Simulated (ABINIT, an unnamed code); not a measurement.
# A GW chain in ABINIT: AlAs (F-43m), part 2 of 3

Wanted: ground state, empty states, screening and self-energy for AlAs (F-43m).

ABINIT 10.8.3.22 (patched build); LDA and many-body steps on it, plane waves. Known limits of the many-body steps: not at the basis limit; exchange with frozen shells missing; no spin-orbit coupling; coarse k mesh.

So far. Step 2 (Ground state): The gap is indirect, with the least direct gap 0.48 eV higher.

## Step 3: Bands along the symmetry lines

Level of this step: DFT, LDA, plane waves, norm-conserving pseudopotentials (ABINIT).

The cheap functional maps the bands first; the places of the edges decide which points the dearer methods must see.

The input, run.abi:

```
acell 3*1.0 Angstrom
rprim 
  0.000000000000 2.830400000000 2.830400000000
  2.830400000000 0.000000000000 2.830400000000
  2.830400000000 2.830400000000 -0.000000000000
ntypat 2
znucl 13 33
natom 2
typat 1 2
xred 
  0.000000000000 0.000000000000 0.000000000000
  0.250000000000 0.250000000000 0.250000000000
pp_dirpath "pseudos"
pseudos "Al.upf, As.upf"
ecut 34
iscf -2
irdden 1
kptopt 0
nkpt 50
kpt 
  0.00000000 0.00000000 0.00000000
  -0.06250000 -0.06250000 0.00000000
  -0.12500000 -0.12500000 0.00000000
  -0.18750000 -0.18750000 0.00000000
  -0.25000000 -0.25000000 0.00000000
  -0.31250000 -0.31250000 0.00000000
  -0.37500000 -0.37500000 0.00000000
  -0.43750000 -0.43750000 0.00000000
  -0.50000000 -0.50000000 0.00000000
  -0.48437500 -0.48437500 0.03125000
  -0.46875000 -0.46875000 0.06250000
  -0.45312500 -0.45312500 0.09375000
  -0.43750000 -0.43750000 0.12500000
  -0.42187500 -0.42187500 0.15625000
  -0.40625000 -0.40625000 0.18750000
  -0.39062500 -0.39062500 0.21875000
  -0.37500000 -0.37500000 0.25000000
  -0.37500000 0.00000000 0.37500000
  -0.32812500 0.00000000 0.32812500
  -0.28125000 0.00000000 0.28125000
  -0.23437500 0.00000000 0.23437500
  -0.18750000 0.00000000 0.18750000
  -0.14062500 0.00000000 0.14062500
  -0.09375000 0.00000000 0.09375000
  -0.04687500 0.00000000 0.04687500
  0.00000000 0.00000000 0.00000000
  0.00000000 0.00000000 0.06250000
  0.00000000 0.00000000 0.12500000
  0.00000000 0.00000000 0.18750000
  0.00000000 0.00000000 0.25000000
  0.00000000 0.00000000 0.31250000
  0.00000000 0.00000000 0.37500000
  0.00000000 0.00000000 0.43750000
  -0.00000000 -0.00000000 0.50000000
  -0.06250000 -0.03125000 0.46875000
  -0.12500000 -0.06250000 0.43750000
  -0.18750000 -0.09375000 0.40625000
  -0.25000000 -0.12500000 0.37500000
  -0.31250000 -0.15625000 0.34375000
  -0.37500000 -0.18750000 0.31250000
  -0.43750000 -0.21875000 0.28125000
  -0.50000000 -0.25000000 0.25000000
  -0.50000000 -0.28125000 0.21875000
  -0.50000000 -0.31250000 0.18750000
  -0.50000000 -0.34375000 0.15625000
  -0.50000000 -0.37500000 0.12500000
  -0.50000000 -0.40625000 0.09375000
  -0.50000000 -0.43750000 0.06250000
  -0.50000000 -0.46875000 0.03125000
  -0.50000000 -0.50000000 0.00000000
istwfk *1
nband 16
nbdbuf 2
tolwfr 1e-08
nstep 40
prtwf 0
prtvol 0
indata_prefix "in"
outdata_prefix "out"
tmpdata_prefix "tmp"
```

Started as:

```bash
$ abinit run.abi > log
```

Numbers of over 12 decimals in the logs are rounded to 6 here.

What it wrote:

```text
.Version 10.8.3.22 of ABINIT. v10.8.2 released Aug 2026.

 Symmetries : space group F-4 3 m (#216); Bravais cF (face-center cubic)
[... echo of the input left out ...]
== DATASET  1 ==================================================================
-   mpi_nproc: 1, omp_nthreads: -1 (-1 if OMP is not activated)

--- !DatasetInfo
iteration_state: {dtset: 1, }
dimensions: {natom: 2, nkpt: 50, mband: 16, nsppol: 1, nspinor: 1, nspden: 1, mpw: 2922, }
cutoff_energies: {ecut:  34.0, pawecutdg:  -1.0, }
electrons: {nelect:   1.80000000E+01, charge:   0.00000000E+00, occopt:   1.00000000E+00, tsmear:   1.00000000E-02, }

 Real(R)+Recip(G) space primitive vectors, cartesian coordinates (Bohr,Bohr^-1):
 R(1)=  0.0000000  5.3486808  5.3486808  G(1)= -0.0934810  0.0934810  0.0934810
 R(2)=  5.3486808  0.0000000  5.3486808  G(2)=  0.0934810 -0.0934810  0.0934810
 R(3)=  5.3486808  5.3486808  0.0000000  G(3)=  0.0934810  0.0934810 -0.0934810
 Unit cell volume ucvol=  3.0603426E+02 bohr^3
 Angles (23,13,12)=  6.00000000E+01  6.00000000E+01  6.00000000E+01 degrees

 getcut: wavevector=  0.0000  0.0000  0.0000  ngfft=  40  40  40
         ecut(hartree)=     34.000   => boxcut(ratio)=   2.01462

--- Pseudopotential description ------------------------------------------------
- Al Generated using ONCVPSP code by D. R. Hamann
- 13.00000   3.00000  180309                  znucl, zion, pspdat
12 -1012 2 -1 1854                            pspcod,pspxc,lmax,lloc,mmax
     nproj     2     2     2
  pspatm : epsatm=    0.57439143
         --- l  ekb(1:nproj) -->
             0    5.725870    0.726131
             1    6.190420    0.914022
             2   -4.229503   -0.925599
 pspatm: atomic psp has been read  and splines computed

- As Generated using ONCVPSP code by D. R. Hamann
- 33.00000  15.00000  180309                  znucl, zion, pspdat
12 -1012 2 -1 1326                            pspcod,pspxc,lmax,lloc,mmax
     nproj     2     2     2
  pspatm : epsatm=   28.05037194
         --- l  ekb(1:nproj) -->
[...]
pspatm: atomic psp has been read  and splines computed

--------------------------------------------------------------------------------

================================================================================
 prteigrs : about to open file out_EIG
 Non-SCF case, kpt    1 (  0.00000  0.00000  0.00000), residuals and eigenvalues=
  3.22E-09  6.04E-09  8.55E-09  3.09E-09  7.31E-09  4.17E-09  3.65E-09  5.68E-09
  8.54E-09  5.61E-09  1.56E-09  4.35E-09  8.80E-09  4.19E-09  6.04E-09  8.06E-08
 -1.1354E+00 -1.1354E+00 -1.1354E+00 -1.1350E+00 -1.1350E+00 -3.0167E-01
  1.3630E-01  1.3630E-01  1.3630E-01  2.0372E-01  2.9299E-01  2.9299E-01
  2.9299E-01  4.5370E-01  4.7043E-01  4.7043E-01
 Non-SCF case, kpt    2 ( -0.06250 -0.06250  0.00000), residuals and eigenvalues=
  5.43E-09  1.70E-09  2.46E-09  3.48E-09  9.03E-09  8.42E-09  5.98E-09  2.49E-09
[...]
-1.1353E+00 -1.1352E+00 -1.1352E+00 -1.1349E+00 -1.1348E+00 -2.9978E-01
[...]
3.0116E-01  4.4600E-01  4.6555E-01  4.7299E-01
 Non-SCF case, kpt    3 ( -0.12500 -0.12500  0.00000), residuals and eigenvalues=
[...]
3.2256E-01  4.0723E-01  4.8063E-01  4.9496E-01
[...]
Non-SCF case, kpt   49 ( -0.50000 -0.46875  0.03125), residuals and eigenvalues=
[...]
Non-SCF case, kpt   50 ( -0.50000 -0.50000  0.00000), residuals and eigenvalues=
[...]
-1.1355E+00 -1.1355E+00 -1.1354E+00 -1.1350E+00 -1.1349E+00 -2.3025E-01
 -6.3729E-02  5.6456E-02  5.6456E-02  1.8594E-01  2.1763E-01  5.1103E-01
[...]
--- !ResultsGS
iteration_state: {dtset: 1, }
comment   : Summary of ground state results
lattice_vectors:
- [  0.0000000,   5.3486808,   5.3486808, ]
- [  5.3486808,   0.0000000,   5.3486808, ]
- [  5.3486808,   5.3486808,  -0.0000000, ]
lattice_lengths: [   7.56418,    7.56418,    7.56418, ]
lattice_angles: [ 60.000,  60.000,  60.000, ] # degrees, (23, 13, 12)
lattice_volume:   3.0603426E+02
convergence: {deltae:  0.000E+00, res2:  0.000E+00, residm:  9.986E-09, diffor:  0.000E+00, }
etotal    :  -1.08364152E+02
entropy   :   0.00000000E+00
fermie    :   1.36295806E-01
cartesian_stress_tensor: null
pressure_GPa: null
xred      :
- [  0.0000E+00,   0.0000E+00,   0.0000E+00, Al]
- [  2.5000E-01,   2.5000E-01,   2.5000E-01, As]
cartesian_forces: null
force_length_stats: {min: null, max: null, mean: null, }

 Integrated electronic density in atomic spheres:
 ------------------------------------------------
 Atom  Sphere_radius  Integrated_density
[...]
================================================================================

 ----iterations are completed or convergence reached----

 Mean square residual over all n,k,spin=   52.727E-10; max=  99.863E-10
 reduced coordinates (array xred) for    2 atoms
       0.000000000000      0.000000000000      0.000000000000
       0.250000000000      0.250000000000      0.250000000000

 cartesian coordinates (angstrom) at end:
    1      0.000000     0.000000     0.000000
    2      1.415200     1.415200     1.415200
 length scales=  1.889726125908  1.889726125908  1.889726125908 bohr
              =  1.000000000000  1.000000000000  1.000000000000 angstroms
 prteigrs : about to open file out_EIG
 Eigenvalues (hartree) for nkpt=  50  k points:
 kpt#   1, nband= 16, wtk=  1.00000, kpt=  0.0000  0.0000  0.0000 (reduced coord)
[...]
kpt#   2, nband= 16, wtk=  1.00000, kpt= -0.0625 -0.0625  0.0000 (reduced coord)
[...]
kpt#   3, nband= 16, wtk=  1.00000, kpt= -0.1250 -0.1250  0.0000 (reduced coord)
[...]
kpt#  49, nband= 16, wtk=  1.00000, kpt= -0.5000 -0.4687  0.0313 (reduced coord)
[...]
kpt#  50, nband= 16, wtk=  1.00000, kpt= -0.5000 -0.5000  0.0000 (reduced coord)
  -1.13550   -1.13550   -1.13537   -1.13503   -1.13487   -0.23025   -0.06373    0.05646
   0.05646    0.18594    0.21763    0.51103    0.51103    0.56045    0.60131    0.60369

== END DATASET(S) ==============================================================
================================================================================

 -outvars: echo values of variables after computation  --------
            nband          16
             nkpt          50
          spgroup         216
 [... the other variables as echoed above ...]

 Calculation completed.
```

The job ended (1 MPI rank of Arm Neoverse V2, shared host).

Numbers from this step:

* gap: 1.351 eV
* k of the valence top: 0, 0, 0
* k of the conduction bottom: -0.5, -0.5, 0
* least direct gap: 1.835 eV

The gap is 1.351 eV, as in the run before at this level.

Electronic bands along the path, in eV, zero at the top of the highest filled band:

| point | band 6 | band 7 | band 8 | band 9 | band 10 | band 11 | band 12 | band 13 |
| --- | --- | --- | --- | --- | --- | --- | --- | --- |
| Γ | -11.92 | 0.00 | 0.00 | 0.00 | 1.83 | 4.26 | 4.26 | 4.26 |
| halfway | -11.15 | -3.25 | -1.34 | -1.34 | 2.51 | 3.68 | 6.79 | 6.79 |
| X | -9.97 | -5.44 | -2.17 | -2.17 | 1.35 | 2.21 | 10.20 | 10.20 |
| halfway | -9.97 | -5.36 | -2.72 | -2.08 | 1.71 | 2.95 | 9.44 | 9.45 |
| U | -10.00 | -5.19 | -3.43 | -1.80 | 2.16 | 4.90 | 8.12 | 8.20 |
| jump to K | -10.00 | -5.19 | -3.43 | -1.80 | 2.16 | 4.90 | 8.12 | 8.20 |
| halfway | -11.08 | -3.72 | -2.01 | -0.46 | 3.61 | 4.88 | 5.15 | 5.83 |
| Γ | -11.92 | 0.00 | 0.00 | 0.00 | 1.83 | 4.26 | 4.26 | 4.26 |
| halfway | -11.35 | -3.42 | -0.48 | -0.48 | 2.49 | 4.89 | 4.89 | 6.32 |
| L | -10.51 | -5.59 | -0.82 | -0.82 | 2.01 | 4.66 | 4.66 | 7.60 |
| halfway | -10.26 | -5.28 | -2.71 | -1.54 | 3.59 | 4.17 | 6.63 | 7.57 |
| W | -9.94 | -5.10 | -3.19 | -2.84 | 4.26 | 5.57 | 5.62 | 6.00 |
| halfway | -9.96 | -5.29 | -2.70 | -2.55 | 2.42 | 3.33 | 8.04 | 8.77 |
| X | -9.97 | -5.44 | -2.17 | -2.17 | 1.35 | 2.21 | 10.20 | 10.20 |

The electronic bands as a text plot (rows in eV, shown from -8.0 to 6.8 only):

```
    6.5 |    +++           +++              +         ++++ ++
    5.9 |    +              +++++++                  +   +++
    5.3 |  ++                 +++  ++      +        +    +++
    4.6 | +              ++     ++++++  ++++++++++++   ++   +
    4.0 |++  +                     ++++++           ++++++++
    3.4 |  ++ ++        +     +++++                  ++     ++
    2.8 |    ++++++    +   +++     ++    +++        +         ++
    2.2 | +     ++ ++++  ++          +  +   ++++++++         ++ +
    1.6 |+        +++++++             ++                       ++
    0.9 |
    0.3 |
   -0.3 |****                   *************
   -0.9 |    *              ****   ***       ********
   -1.5 |  ** ****        **     ****    **         ***
   -2.1 |    *    ********      *                    * **     ***
   -2.8 |              **     ** **        *          *  ******
   -3.4 |     **         *****              *          *****
   -4.0 |       **              *            **
   -4.6 |         *         ****
   -5.2 |          *********                   **   *************
   -5.8 |                                        ***
   -6.5 |
   -7.1 |
   -7.7 |
         Γ           X  U|K            Γ         L        W     X
```

## Step 4: Empty states on the mesh, 4×4×4 mesh, 35 bands

The sums over transitions need many empty states on a uniform mesh; this step solves for them.

The input, run.abi:

```
acell 3*1.0 Angstrom
rprim 
  0.000000000000 2.830400000000 2.830400000000
  2.830400000000 0.000000000000 2.830400000000
  2.830400000000 2.830400000000 -0.000000000000
ntypat 2
znucl 13 33
natom 2
typat 1 2
xred 
  0.000000000000 0.000000000000 0.000000000000
  0.250000000000 0.250000000000 0.250000000000
pp_dirpath "pseudos"
pseudos "Al.upf, As.upf"
ecut 34
ngkpt 4 4 4
nshiftk 1
shiftk 0 0 0
kptopt 1
chksymbreak 0
iscf -2
irdden 1
istwfk *1
nband 35
nbdbuf 4
tolwfr 1e-09
nstep 60
prtvol 0
indata_prefix "in"
outdata_prefix "out"
tmpdata_prefix "tmp"
```

Started as:

```bash
$ abinit run.abi > log
```

What it wrote:

```text
.Version 10.8.3.22 of ABINIT. v10.8.2 released Aug 2026.

 Symmetries : space group F-4 3 m (#216); Bravais cF (face-center cubic)
[... echo of the input left out ...]
== DATASET  1 ==================================================================
-   mpi_nproc: 1, omp_nthreads: -1 (-1 if OMP is not activated)

--- !DatasetInfo
iteration_state: {dtset: 1, }
dimensions: {natom: 2, nkpt: 8, mband: 35, nsppol: 1, nspinor: 1, nspden: 1, mpw: 2914, }
cutoff_energies: {ecut:  34.0, pawecutdg:  -1.0, }
electrons: {nelect:   1.80000000E+01, charge:   0.00000000E+00, occopt:   1.00000000E+00, tsmear:   1.00000000E-02, }

 Real(R)+Recip(G) space primitive vectors, cartesian coordinates (Bohr,Bohr^-1):
 R(1)=  0.0000000  5.3486808  5.3486808  G(1)= -0.0934810  0.0934810  0.0934810
 R(2)=  5.3486808  0.0000000  5.3486808  G(2)=  0.0934810 -0.0934810  0.0934810
 R(3)=  5.3486808  5.3486808  0.0000000  G(3)=  0.0934810  0.0934810 -0.0934810
 Unit cell volume ucvol=  3.0603426E+02 bohr^3
 Angles (23,13,12)=  6.00000000E+01  6.00000000E+01  6.00000000E+01 degrees

 getcut: wavevector=  0.0000  0.0000  0.0000  ngfft=  40  40  40
         ecut(hartree)=     34.000   => boxcut(ratio)=   2.01462

--- Pseudopotential description ------------------------------------------------
- Al Generated using ONCVPSP code by D. R. Hamann
- 13.00000   3.00000  180309                  znucl, zion, pspdat
12 -1012 2 -1 1854                            pspcod,pspxc,lmax,lloc,mmax
     nproj     2     2     2
  pspatm : epsatm=    0.57439143
         --- l  ekb(1:nproj) -->
             0    5.725870    0.726131
             1    6.190420    0.914022
             2   -4.229503   -0.925599
 pspatm: atomic psp has been read  and splines computed

- As Generated using ONCVPSP code by D. R. Hamann
- 33.00000  15.00000  180309                  znucl, zion, pspdat
12 -1012 2 -1 1326                            pspcod,pspxc,lmax,lloc,mmax
     nproj     2     2     2
  pspatm : epsatm=   28.05037194
         --- l  ekb(1:nproj) -->
[...]
pspatm: atomic psp has been read  and splines computed

--------------------------------------------------------------------------------

================================================================================
 prteigrs : about to open file out_EIG
 Non-SCF case, kpt    1 (  0.00000  0.00000  0.00000), residuals and eigenvalues=
  2.08E-10  3.28E-10  6.14E-10  4.85E-10  4.65E-10  5.97E-10  2.49E-10  5.23E-10
  7.54E-10  9.13E-10  2.66E-10  5.93E-10  6.15E-10  1.57E-10  3.00E-10  6.57E-10
  1.93E-10  8.25E-10  8.82E-10  6.56E-10  1.01E-10  2.47E-10  4.00E-10  2.93E-10
[...]
-1.1354E+00 -1.1354E+00 -1.1354E+00 -1.1350E+00 -1.1350E+00 -3.0167E-01
  1.3630E-01  1.3630E-01  1.3630E-01  2.0372E-01  2.9299E-01  2.9299E-01
  2.9299E-01  4.5370E-01  4.7043E-01  4.7043E-01  5.5365E-01  5.5365E-01
  5.5365E-01  6.7473E-01  1.0027E+00  1.0027E+00  1.0027E+00  1.0785E+00
  1.0785E+00  1.0848E+00  1.0848E+00  1.0848E+00  1.1518E+00  1.1518E+00
  1.1518E+00  1.4412E+00  1.4671E+00  1.4672E+00  1.4684E+00
 prteigrs : prtvol=0 or 1, do not print more k-points.

--- !ResultsGS
iteration_state: {dtset: 1, }
comment   : Summary of ground state results
lattice_vectors:
- [  0.0000000,   5.3486808,   5.3486808, ]
- [  5.3486808,   0.0000000,   5.3486808, ]
- [  5.3486808,   5.3486808,  -0.0000000, ]
lattice_lengths: [   7.56418,    7.56418,    7.56418, ]
lattice_angles: [ 60.000,  60.000,  60.000, ] # degrees, (23, 13, 12)
lattice_volume:   3.0603426E+02
convergence: {deltae:  0.000E+00, res2:  0.000E+00, residm:  9.965E-10, diffor:  0.000E+00, }
etotal    :  -1.08364152E+02
entropy   :   0.00000000E+00
fermie    :   1.36295806E-01
cartesian_stress_tensor: null
pressure_GPa: null
xred      :
- [  0.0000E+00,   0.0000E+00,   0.0000E+00, Al]
- [  2.5000E-01,   2.5000E-01,   2.5000E-01, As]
cartesian_forces: null
force_length_stats: {min: null, max: null, mean: null, }

 Integrated electronic density in atomic spheres:
 ------------------------------------------------
 Atom  Sphere_radius  Integrated_density
[...]
================================================================================

 ----iterations are completed or convergence reached----

 Mean square residual over all n,k,spin=   48.160E-11; max=  99.647E-11
 reduced coordinates (array xred) for    2 atoms
[...]
0.250000000000      0.250000000000      0.250000000000

 cartesian coordinates (angstrom) at end:
    1      0.000000     0.000000     0.000000
    2      1.415200     1.415200     1.415200
 length scales=  1.889726125908  1.889726125908  1.889726125908 bohr
              =  1.000000000000  1.000000000000  1.000000000000 angstroms
 prteigrs : about to open file out_EIG
 Eigenvalues (hartree) for nkpt=   8  k points:
 kpt#   1, nband= 35, wtk=  0.01563, kpt=  0.0000  0.0000  0.0000 (reduced coord)
[...]
0.55365    0.55365    0.55365    0.67473    1.00268    1.00268    1.00268    1.07847
   1.07847    1.08481    1.08481    1.08481    1.15177    1.15177    1.15177    1.44123
   1.46708    1.46722    1.46840
 prteigrs : prtvol=0 or 1, do not print more k-points.

== END DATASET(S) ==============================================================
================================================================================

 -outvars: echo values of variables after computation  --------
            nband          35
             nkpt           8
          spgroup         216
 [... the other variables as echoed above ...]

 Calculation completed.
```

The job ended (1 MPI rank).

Numbers from this step:

| Property | Result |
| --- | --- |
| gap | 1.351 eV |
| k of the valence top | 0, 0, 0 |
| k of the conduction bottom | 0.5, 0.5, 0 |
| least direct gap | 1.835 eV |
| k points computed | 8 |
| lowest point of the top converged band, above the valence top | 26.70 eV |

On this mesh the gap is 1.351 eV.

## Step 5: Screening, 4×4×4 mesh, 31 bands, screening to 98 eV

The RPA dielectric matrix is built and inverted for each q.

This step: RPA screening on LDA, plane waves, norm-conserving pseudopotentials.

run.abi: that of step 4 with these lines changed.

```diff
@@ -20,10 +20,11 @@
 chksymbreak 0
-iscf -2
-irdden 1
 istwfk *1
-nband 35
-nbdbuf 4
-tolwfr 1e-09
-nstep 60
-prtvol 0
+occopt 1
+irdwfk 1
+optdriver 3
+nband 31
+ecuteps 3.6
+inclvkb 2
+awtr 1
+symchi 1
 indata_prefix "in"
```

Started as:

```bash
$ abinit run.abi > log
```

What it wrote:

```text
.Version 10.8.3.22 of ABINIT. v10.8.2 released Aug 2026.

 Symmetries : space group F-4 3 m (#216); Bravais cF (face-center cubic)
[... echo of the input left out ...]
== DATASET  1 ==================================================================
-   mpi_nproc: 1, omp_nthreads: -1 (-1 if OMP is not activated)

--- !DatasetInfo
iteration_state: {dtset: 1, }
dimensions: {natom: 2, nkpt: 8, mband: 31, nsppol: 1, nspinor: 1, nspden: 1, mpw: 2914, }
cutoff_energies: {ecut:  34.0, pawecutdg:  -1.0, }
electrons: {nelect:   1.80000000E+01, charge:   0.00000000E+00, occopt:   1.00000000E+00, tsmear:   1.00000000E-02, }

 SCREENING: Calculation of the susceptibility and dielectric matrices

 Based on a program developped by R.W. Godby, V. Olevano, G. Onida, and L. Reining.
 Incorporated in ABINIT by V. Olevano, G.-M. Rignanese, and M. Torrent.
.Using double precision arithmetic ; gwpc =  8

[... cell and pseudopotentials left out ...]
--------------------------------------------------------------------------------

 ==== K-mesh for the wavefunctions ====
 Number of points in the irreducible wedge :     8
[... list of points left out ...]
 Together with 24 symmetry operations and time-reversal symmetry
 yields    64 points in the full Brillouin Zone.

 ==== Q-mesh for the screening function ====
 Number of points in the irreducible wedge :     8
[... list of points left out ...]
 Together with 24 symmetry operations and time-reversal symmetry
 yields    64 points in the full Brillouin Zone.

 setmesh: FFT mesh size selected  =    27x   27x   27
          total number of points  =        19683

 vcoul_init : cutoff-mode = AUXILIARY_FUNCTION
 q-points for optical limit:   1
     1)      0.000010    0.000020    0.000030

- screening: taking advantage of time-reversal symmetry
- Maximum band index for partially occupied states nbvw = 9
- Remaining bands to be divided among processors   nbcw = 22
- Number of bands treated by each node ~22

 Number of electrons calculated from density =   18.0000; Expected =   18.0000
 average of density, n =  0.058817
 r_s =    1.5952
 omega_plasma =   23.3941 [eV]

 calculating chi0 at frequencies [eV] :
  1    0.000000E+00    0.000000E+00
  2    0.000000E+00    2.339413E+01

--------------------------------------------------------------------------------
  q-point number  1        q = ( 0.000000, 0.000000, 0.000000) [r.l.u.]
--------------------------------------------------------------------------------
[... chi0 elements left out ...]
 For q-point:  0.000010 0.000020 0.000030
  dielectric constant =  15.6066
  dielectric constant without local fields =  17.5315

  Average fulfillment of the sum rule on Im[epsilon] for q-point    1 :     31.46  [%]
[... wings left out ...]
  q-point number  2        q = ( 0.250000, 0.000000, 0.000000) [r.l.u.]
--------------------------------------------------------------------------------
[... chi0 elements left out ...]
  Average fulfillment of the sum rule on Im[epsilon] for q-point    2 :     45.26  [%]

 [... 6 further q-points ...]
```

Hardware: 1 MPI rank.

Numbers from this step:

| Quantity | Value |
| --- | --- |
| ε∞ with local fields, on this mesh, along the program's q direction | 15.61 |
| the same without local fields | 17.53 |
| plasma frequency | 23.39 eV |
| plane waves in the screening matrix | 113 |

Local fields lower ε∞ by 11 %. On a Γ-centred mesh this coarse the value itself is usually too large, while a short band sum pulls it down.

(Part 2 of 3 ends here.)

[Paths, hosts, dates, memory and timing lines, banners, echoed tables and standing remarks are left out of the program output.]

[Logs are printed without paths, hosts, clocks, repeated set-up lines and the standing remarks that a program may print on its own settings, such as how far it seeks lower states.]

[Runs of the session that timed out or met a known fault of the program may be left out.]

[Hosts, paths, dates, database ids (printed as entryN), source tags and the programs' standing remarks are cut or masked in the printed files.]

[G0W0 gaps are taken among the corrected bands and points alone; a level outside them can change the order at an edge.]

[Where the unnamed code stands beside ABINIT at settings called matched, ABINIT's density can come from a denser mesh and the files from another edition; pairs whose starting gaps differed by over 0.03 eV were left out, so agreement reads better than it is.]
